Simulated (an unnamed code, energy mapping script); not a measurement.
**CaMn2As2: energy mapping under PBE**

How strongly do the moments of CaMn2As2 couple under PBE? The plan is to run several orders and fit a Heisenberg model.

Main program and level: unnamed code; PBE; plane waves, collinear spin, no spin–orbit coupling.

Most raw output is cut from this account.

In doubt: warnings of the run leave room for a lower electronic state (steps 2, 3, 5, 6, 7, 8, 9, 10), so energies may not be the lowest and differences between runs may mislead.

## Step 1: Starting point

Symmetry: P-3m1, No. 164, trigonal system. Conventional cell: a = 4.000 Å, b = 4.000 Å, c = 6.996 Å, α = 90.00°, β = 90.00°, γ = 120.00°. Nearest to Ca lie 6 As at 2.99 Å. Mn has 4 As at 2.41 to 2.44 Å nearest. Nearest to As lie 4 Mn at 2.41 to 2.44 Å and 3 Ca at 2.99 Å. Farther neighbours are not listed.

The cell comes from a database of computed structures, and need not be the one that the compound takes in experiment.

No correction acts on the open shell here, which makes this the cheap baseline.

## Step 2: Which atoms carry moments

One run in the crystal's own cell, under PBE with U = 3.6 eV on Mn d, ortho-atomic projectors, shows which elements keep a moment. Transition or f elements with 0.3 μB or more enter the spin model; moments induced on other atoms do not.

Input file input.yaml:

```yaml
crystal:
  lattice:
    - [4.000337713, 0.0, 0.0]
    - [-2.000168856, 3.464394083, 0.0]
    - [0.0, 0.0, 6.995535]
  atoms:
    - { symbol: Ca, position: [0.0, 0.0, 0.0] }
    - { symbol: Mn, position: [0.333333333, 0.666666667, 0.615869], spin: 3.5 }
    - { symbol: Mn, position: [0.666666667, 0.333333333, 0.384131], spin: 3.5 }
    - { symbol: As, position: [0.666666667, 0.333333333, 0.729099] }
    - { symbol: As, position: [0.333333333, 0.666666667, 0.270901] }
magnetization:
  spin_polarized: true
kpoints:
  mp_grid: { grid: [9, 9, 5] }
hamiltonian:
  xc: pbe
  hubbard:
    sites: [{ species: Mn, l: d, u_eff: 3.6 }]
    projectors: ortho-atomic
scf:
  occupations: { method: fermi_dirac, width: 0.1 }
output:
  eigenvalues: true
```

The run is started by

```bash
$ dft run input.yaml --threads 4 --pin off --max-ram 8192MiB --backend cpu --events-out ev --progress --plain --runs-dir out
```

It took 12 s on 4 threads of Arm Neoverse V1, shared host; peak memory 0.7 GiB; 45 s of CPU time.

Spin moment in the sphere by atom:

```csv
atom,spin moment in the sphere (μB)
Ca1,0.09
Mn2,4.05
Mn3,4.05
As4,-0.01
As5,-0.01
```

The run ends ferromagnetic; Mn carries the moments.

## Step 3: Order 1: parallel, cell A of 5 atoms

The parallel order is the zero of energy for this cell and mesh.

Changes to input.yaml since step 2:

```diff
@@ -17,5 +17,2 @@
   xc: pbe
-  hubbard:
-    sites: [{ species: Mn, l: d, u_eff: 3.6 }]
-    projectors: ortho-atomic
 scf:
@@ -24 +21,5 @@
   eigenvalues: true
+  write_density: true
+  write_potential: true
+  elf: true
+  volumetric_format: npy
```

Wall time 12 s (4 threads); peak memory 0.64 GiB.

Spin moment in the sphere by atom:

```csv
atom,spin moment in the sphere (μB)
Ca1,0.00
Mn2,2.53
Mn3,2.53
As4,-0.09
As5,-0.09
```

The run ends ferromagnetic.

Spin density in the ac plane at fractional y = 0.333, with atoms of Mn and As within 0.2 Å of it.

Ten even steps from '0' (0.0 e/Å³) to '9' (4.7 e/Å³), each cell a mean:
```
00000000000000
00000000000000
00000000000000
00000000000000
00000000000000
00000000000000
00000000000000
00000000000000
00000000000000
00000000000000
00000000000000
00000000000000
00000000111000
00000001464100
00000001697200
00000000353100
00000000111000
00000000000000
00000000000000
00000000000000
00000000000000
00000000000000
00000000000000
00000000000000
```
Columns run along a (4.0 Å), rows up along c (7.0 Å). Atoms in or near the plane, at fractional coordinates: Mn at (0.67, 0.38), As at (0.67, 0.73).

ELF in the ac plane at fractional y = 0.333, with atoms of Mn and As within 0.2 Å of it. It is the smooth field of the valence electrons, not physical close to the nuclei.

Ten even steps from '_' (0.04) to '@' (0.89), each cell a mean:
```
____________..--==++==--..__
____________--**######**==..
..______..--**##%%%%%%%%##++
==::....--**################
++--::::++######++====**####
**--::--++####**::..::==####
++--::::==**##++::::..==**##
==::....--++****--::--++****
::..__..::==******++******++
::..____..--++************==
::..__..::--====------====--
::::....::::::....::....::::
::::::::::::..::==++==--....
::--====--....==%%@@%%**::..
--==++++--::..==%%@@@@**::..
==++****++--..==##%%%%++::::
++********==::::==++==--..--
**********++--..........::==
**######****==::..__....--++
++++++++++++==--::....::--++
::::::::::----::::::::::::--
__________..................
________________......______
________________..::....____
```
Columns run along a (4.0 Å), rows up along c (7.0 Å). Atoms in or near the plane, at fractional coordinates: Mn at (0.67, 0.38), As at (0.67, 0.73).

## Step 4: Order 2: compensated +−, cell A of 5 atoms

This order reverses 3 of the 3 neighbours at 2.82 Å, 0 of the 6 neighbours at 4.00 Å and 3 of the 3 neighbours at 4.89 Å, counted for an average magnetic atom.

Changes to input.yaml since step 3:

```diff
@@ -8,3 +8,3 @@
     - { symbol: Mn, position: [0.333333333, 0.666666667, 0.615869], spin: 3.5 }
-    - { symbol: Mn, position: [0.666666667, 0.333333333, 0.384131], spin: 3.5 }
+    - { symbol: Mn, position: [0.666666667, 0.333333333, 0.384131], spin: -3.5 }
     - { symbol: As, position: [0.666666667, 0.333333333, 0.729099] }
```

The job ended after 20 s (4 threads; peak memory 0.64 GiB).

Spin moment in the sphere by atom:

```
atom  spin moment in the sphere (μB)
 Ca1                            0.00
 Mn2                            3.15
 Mn3                           -3.15
 As4                           -0.02
 As5                            0.02
```

The run ends antiferromagnetic, 202.50 meV a magnetic atom below the parallel order of its cell (energies taken at zero occupation width, not the printed F).

Spin density in the ac plane at fractional y = 0.333, with atoms of Mn and As within 0.2 Å of it.

Values in e/Å³, 24 rows by 14 columns, each cell a mean:
```
 0.0  0.0  0.0  0.0  0.0  0.0  0.0  0.0  0.0  0.0  0.0  0.0  0.0  0.0
 0.0  0.0  0.0  0.0  0.0  0.0  0.0  0.0  0.0  0.0  0.0  0.0  0.0  0.0
 0.0  0.0  0.0  0.0  0.0  0.0  0.0  0.0  0.0  0.0  0.0  0.0  0.0  0.0
 0.0  0.0  0.0  0.0  0.0  0.0  0.0  0.0  0.0  0.0  0.0  0.0  0.0  0.0
 0.0  0.0  0.0  0.0  0.0  0.0  0.0  0.0  0.0  0.0  0.0  0.0  0.0  0.0
 0.0  0.0  0.0  0.0  0.0  0.0  0.0  0.0  0.0  0.0  0.0  0.0  0.0  0.0
 0.0  0.0  0.0  0.0  0.0  0.0  0.0  0.0  0.0  0.0  0.0  0.0  0.0  0.0
 0.0  0.0  0.1  0.1  0.0  0.0  0.0  0.0  0.0  0.0  0.0  0.0  0.0  0.0
 0.0  0.1  0.1  0.1  0.0  0.0  0.0  0.0  0.0  0.0  0.0  0.0  0.0  0.0
 0.0  0.1  0.1  0.1  0.0  0.0  0.0  0.0  0.0  0.0  0.0  0.0  0.0  0.0
 0.0  0.0  0.1  0.1  0.0  0.0  0.0  0.0  0.0  0.0  0.0  0.0  0.0  0.0
 0.0  0.0  0.0  0.0  0.0  0.0  0.0 -0.1 -0.2 -0.2 -0.2 -0.1 -0.1  0.0
 0.0  0.0  0.0  0.0  0.0  0.0 -0.1 -0.2 -0.6 -1.0 -0.8 -0.4 -0.1 -0.1
 0.0  0.0  0.0  0.0  0.0 -0.1 -0.2 -0.6 -2.4 -4.0 -2.9 -1.1 -0.3 -0.1
 0.0  0.0  0.0  0.0  0.0 -0.1 -0.2 -0.9 -3.5 -5.9 -4.3 -1.6 -0.3 -0.1
 0.0  0.0  0.0  0.0  0.0  0.0 -0.2 -0.5 -2.0 -3.2 -2.4 -1.0 -0.2 -0.1
 0.0  0.0  0.0  0.0  0.0  0.0 -0.1 -0.2 -0.6 -0.9 -0.7 -0.4 -0.1  0.0
 0.0  0.0  0.0  0.0  0.0  0.0  0.0 -0.1 -0.2 -0.2 -0.2 -0.1  0.0  0.0
 0.0  0.0  0.0  0.0  0.0  0.0  0.0  0.0 -0.1 -0.1 -0.1  0.0  0.0  0.0
 0.0  0.0  0.0  0.0  0.0  0.0  0.0  0.0  0.0  0.0  0.0  0.0  0.0  0.0
 0.0  0.0  0.0  0.0  0.0  0.0  0.0  0.0  0.0  0.0  0.0  0.0  0.0  0.0
 0.0  0.0  0.0  0.0  0.0  0.0  0.0  0.0  0.0  0.0  0.0  0.0  0.0  0.0
 0.0  0.0  0.0  0.0  0.0  0.0  0.0  0.0  0.0  0.0  0.0  0.0  0.0  0.0
 0.0  0.0  0.0  0.0  0.0  0.0  0.0  0.0  0.0  0.0  0.0  0.0  0.0  0.0
```
Columns run along a (4.0 Å), rows up along c (7.0 Å). Atoms in or near the plane, at fractional coordinates: Mn at (0.67, 0.38), As at (0.67, 0.73).

ELF in the ac plane at fractional y = 0.333, with atoms of Mn and As within 0.2 Å of it. It is the smooth field of the valence electrons, not physical close to the nuclei.

Ten even steps from '0' (0.04) to '9' (0.89), each cell a mean:
```
00000013455410
00000136777641
10001378888875
42113677777777
53225777544677
63225776212477
53124675221477
42113676323576
31112466656665
21112356666664
21112344444443
22122321222122
22223212455312
33443214898621
35554225899621
46665313788522
66666412455313
67776531122124
67777642111235
56665543222234
32223322222223
00000111111111
00000000111000
00000000121100
```
Columns run along a (4.0 Å), rows up along c (7.0 Å). Atoms in or near the plane, at fractional coordinates: Mn at (0.67, 0.38), As at (0.67, 0.73).

## Step 5: Order 3: parallel, cell B of 10 atoms

A new cell needs its own zero of energy.

Input file input.yaml:

```yaml
crystal:
  lattice:
    - [-4.000337713, 0.0, 0.0]
    - [1.0e-09, 6.928788166, 0.0]
    - [2.000168856, -3.464394083, -6.995535]
  atoms:
    - { symbol: Ca, position: [0.0, 0.0, 0.0] }
    - { symbol: Ca, position: [0.5, 0.5, 0.0] }
    - { symbol: Mn, position: [0.6920655, 0.025398833, 0.384131], spin: 3.5 }
    - { symbol: Mn, position: [0.1920655, 0.525398833, 0.384131], spin: 3.5 }
    - { symbol: Mn, position: [0.3079345, 0.974601167, 0.615869], spin: 3.5 }
    - { symbol: Mn, position: [0.8079345, 0.474601167, 0.615869], spin: 3.5 }
    - { symbol: As, position: [0.135450499, 0.802117166, 0.270901] }
    - { symbol: As, position: [0.6354505, 0.302117167, 0.270901] }
    - { symbol: As, position: [0.8645495, 0.197882834, 0.729099] }
    - { symbol: As, position: [0.3645495, 0.697882833, 0.729099] }
magnetization:
  spin_polarized: true
kpoints:
  mp_grid: { grid: [8, 5, 8] }
hamiltonian:
  xc: pbe
scf:
  occupations: { method: fermi_dirac, width: 0.1 }
output:
  eigenvalues: true
```

Wall time 85 s (4 threads); peak memory 2.3 GiB.

The run ends ferromagnetic. For each magnetic atom its energy differs from the parallel run of the first cell by 0.24 meV, an error that one common reference would have brought in.

## Step 6: Run 4 (compensated +−+−; cell B, 10 atoms)

This order reverses 1 of the 3 neighbours at 2.82 Å, 4 of the 6 neighbours at 4.00 Å and 3 of the 3 neighbours at 4.89 Å, counted for an average magnetic atom.

Changes to input.yaml since step 5:

```diff
@@ -9,5 +9,5 @@
     - { symbol: Mn, position: [0.6920655, 0.025398833, 0.384131], spin: 3.5 }
-    - { symbol: Mn, position: [0.1920655, 0.525398833, 0.384131], spin: 3.5 }
+    - { symbol: Mn, position: [0.1920655, 0.525398833, 0.384131], spin: -3.5 }
     - { symbol: Mn, position: [0.3079345, 0.974601167, 0.615869], spin: 3.5 }
-    - { symbol: Mn, position: [0.8079345, 0.474601167, 0.615869], spin: 3.5 }
+    - { symbol: Mn, position: [0.8079345, 0.474601167, 0.615869], spin: -3.5 }
     - { symbol: As, position: [0.135450499, 0.802117166, 0.270901] }
```

Run time: 87 s. Hardware: 4 threads; peak memory 2.3 GiB; 5.7 min of CPU time.

The run ends antiferromagnetic, 56.37 meV a magnetic atom below the parallel order of its cell (energies taken at zero occupation width, not the printed F).

## Step 7: Order 5: compensated +−−+, cell B of 10 atoms

This order reverses 2 of the 3 neighbours at 2.82 Å, 4 of the 6 neighbours at 4.00 Å and 0 of the 3 neighbours at 4.89 Å, counted for an average magnetic atom.

Changes to input.yaml since step 6:

```diff
@@ -10,4 +10,4 @@
     - { symbol: Mn, position: [0.1920655, 0.525398833, 0.384131], spin: -3.5 }
-    - { symbol: Mn, position: [0.3079345, 0.974601167, 0.615869], spin: 3.5 }
-    - { symbol: Mn, position: [0.8079345, 0.474601167, 0.615869], spin: -3.5 }
+    - { symbol: Mn, position: [0.3079345, 0.974601167, 0.615869], spin: -3.5 }
+    - { symbol: Mn, position: [0.8079345, 0.474601167, 0.615869], spin: 3.5 }
     - { symbol: As, position: [0.135450499, 0.802117166, 0.270901] }
```

It took 85 s on 4 threads; peak memory 2.3 GiB; 5.6 min of CPU time.

The run ends antiferromagnetic, 134.12 meV a magnetic atom below the parallel order of its cell (energies taken at zero occupation width, not the printed F).

## Step 8: Order 6: uncompensated +++−, cell B of 10 atoms

This order reverses 1.5 of the 3 neighbours at 2.82 Å, 2 of the 6 neighbours at 4.00 Å and 1.5 of the 3 neighbours at 4.89 Å, counted for an average magnetic atom.

Changes to input.yaml since step 7:

```diff
@@ -9,5 +9,5 @@
     - { symbol: Mn, position: [0.6920655, 0.025398833, 0.384131], spin: 3.5 }
-    - { symbol: Mn, position: [0.1920655, 0.525398833, 0.384131], spin: -3.5 }
-    - { symbol: Mn, position: [0.3079345, 0.974601167, 0.615869], spin: -3.5 }
-    - { symbol: Mn, position: [0.8079345, 0.474601167, 0.615869], spin: 3.5 }
+    - { symbol: Mn, position: [0.1920655, 0.525398833, 0.384131], spin: 3.5 }
+    - { symbol: Mn, position: [0.3079345, 0.974601167, 0.615869], spin: 3.5 }
+    - { symbol: Mn, position: [0.8079345, 0.474601167, 0.615869], spin: -3.5 }
     - { symbol: As, position: [0.135450499, 0.802117166, 0.270901] }
```

It took 3.2 min on 4 threads; peak memory 2.3 GiB.

The run ends ferrimagnetic, 93.82 meV a magnetic atom below the parallel order of its cell (energies taken at zero occupation width, not the printed F).

## Step 9: Run 7 (parallel; cell C, 10 atoms)

The parallel order again, as the reference for this cell.

This run holds the same structure in another cell (b 6.929 → 4.000 Å, c 8.059 → 13.991 Å, α 115.5 → 90.0°, β 104.4 → 90.0°, γ 90.0 → 120.0°).

Input file input.yaml:

```yaml
crystal:
  lattice:
    - [4.000337713, 0.0, 0.0]
    - [-2.000168856, 3.464394083, 0.0]
    - [0.0, 0.0, 13.99107]
  atoms:
    - { symbol: Ca, position: [0.0, 0.0, 0.0] }
    - { symbol: Ca, position: [0.0, 0.0, 0.5] }
    - { symbol: Mn, position: [0.333333333, 0.666666667, 0.3079345], spin: 3.5 }
    - { symbol: Mn, position: [0.333333333, 0.666666667, 0.8079345], spin: 3.5 }
    - { symbol: Mn, position: [0.666666667, 0.333333333, 0.1920655], spin: 3.5 }
    - { symbol: Mn, position: [0.666666667, 0.333333333, 0.6920655], spin: 3.5 }
    - { symbol: As, position: [0.666666667, 0.333333333, 0.3645495] }
    - { symbol: As, position: [0.666666667, 0.333333333, 0.8645495] }
    - { symbol: As, position: [0.333333333, 0.666666667, 0.1354505] }
    - { symbol: As, position: [0.333333333, 0.666666667, 0.6354505] }
magnetization:
  spin_polarized: true
kpoints:
  mp_grid: { grid: [9, 9, 3] }
hamiltonian:
  xc: pbe
scf:
  occupations: { method: fermi_dirac, width: 0.1 }
output:
  eigenvalues: true
```

Elapsed: 26 s, on 4 threads; peak memory 1.2 GiB; 1.7 min of CPU time.

The run ends ferromagnetic. For each magnetic atom its energy differs from the parallel run of the first cell by 0.18 meV, an error that one common reference would have brought in.

## Step 10: Order 8: compensated +−+−, cell C of 10 atoms

This order reverses 0 of the 3 neighbours at 2.82 Å, 0 of the 6 neighbours at 4.00 Å and 0 of the 3 neighbours at 4.89 Å, counted for an average magnetic atom.

Changes to input.yaml since step 9:

```diff
@@ -9,5 +9,5 @@
     - { symbol: Mn, position: [0.333333333, 0.666666667, 0.3079345], spin: 3.5 }
-    - { symbol: Mn, position: [0.333333333, 0.666666667, 0.8079345], spin: 3.5 }
+    - { symbol: Mn, position: [0.333333333, 0.666666667, 0.8079345], spin: -3.5 }
     - { symbol: Mn, position: [0.666666667, 0.333333333, 0.1920655], spin: 3.5 }
-    - { symbol: Mn, position: [0.666666667, 0.333333333, 0.6920655], spin: 3.5 }
+    - { symbol: Mn, position: [0.666666667, 0.333333333, 0.6920655], spin: -3.5 }
     - { symbol: As, position: [0.666666667, 0.333333333, 0.3645495] }
```

Run time: 19 s. Hardware: 4 threads; peak memory 1.2 GiB; 74 s of CPU time.

The run ends antiferromagnetic, 35.93 meV a magnetic atom below the parallel order of its cell (energies taken at zero occupation width, not the printed F).

## Step 11: From energies to couplings

Each energy difference is a sum of couplings weighted by the pairs that the order reverses. A few near shells are fitted to the differences by least squares. Energies are those extrapolated to zero occupation width, not the free energies F.

The orders that converged (zero: parallel moments in the same cell):

```csv
order,atoms,energy (meV a magnetic atom),moments (μB),moments kept as typed,"opposed neighbours at 2.82, 4.00, 4.89 Å"
parallel in cell A,5,0.00,2.53,yes,"0, 0, 0"
compensated +− in cell A,5,-202.50,3.15,yes,"3, 0, 3"
parallel in cell B,10,0.00,2.53,yes,"0, 0, 0"
compensated +−+− in cell B,10,-56.37,2.91,yes,"1, 4, 3"
compensated +−−+ in cell B,10,-134.12,3.17,yes,"2, 4, 0"
uncompensated +++− in cell B,10,-93.82,2.66 to 3.01,yes,"1.5, 2, 1.5"
parallel in cell C,10,0.00,2.53,yes,"0, 0, 0"
compensated +−+− in cell C,10,-35.93,2.60,yes,"0, 0, 0"
```

Couplings from the energies, with E = −Σ J e·e over ordered pairs:

```
 pair  distance (Å)  neighbours  J (meV)
Mn–Mn          2.82           3    -31.9
Mn–Mn          4.00           6    0.809
Mn–Mn          4.89           3     4.31
Mn–Mn          5.85           3    -5.99
```

These orders cannot tell some unfitted shells from fitted ones: the value at 2.82 Å holds J(2.82) + 2 J(6.32) − 0.33 J(7.00), the value at 4.00 Å holds J(4.00) + J(6.93) + 0.5 J(7.00), the value at 4.89 Å holds J(4.89) − 0.33 J(7.00) and the value at 5.85 Å holds J(5.85) + 0.67 J(7.00); other unfitted shells add to the values wholly or in part. No temperature is drawn.

Limits of this fit: moments change by up to 26 % between orders.

## Step 12: Results

* lowest order tried: compensated +− in cell A
* largest fitted value (a combination of shells), Mn–Mn at 2.82 Å: -31.9 meV

What this shows: Of the orders tried, CaMn2As2 prefers the order “compensated +− in cell A” under PBE, with 3 of 3 neighbours at 2.82 Å, 0 of 6 neighbours at 4.00 Å and 3 of 3 neighbours at 4.89 Å opposed. The largest fitted value is -32 meV, at 2.82 Å. It is a combination of shells that these orders cannot split, so neither its size nor its sign can be laid on that pair alone. The orders also reverse pairs at 6.32 Å, which are not fitted, so the fitted values hold their part too. The 5 differences hold only 4 independent equations for a pair model, so the fit of 4 couplings has none to spare and its small miss tests the pair form alone. In the fitted orders moments change by up to 26 % against the parallel run of the same cell, so a model of fixed spins is doubtful here. Every order is gapless on its mesh at this level. In a metal exchange reaches farther, and a short model of fixed moments is less apt. With a near shell that the orders cannot separate, no temperature is given.

[Logs and program files are shortened in this print: banners, set-up blocks, solver, clock and traceback lines can be left out without a mark of their own.]

[Logs are printed without paths, hosts, clocks, repeated set-up lines and the standing remarks that a program may print on its own settings, such as how far it seeks lower states.]

[Hosts, paths, dates, database ids (printed as entryN), source tags and the programs' standing remarks are cut or masked in the printed files.]

[Where a cell is said to come from a database of computed structures, the database is the Materials Project.]
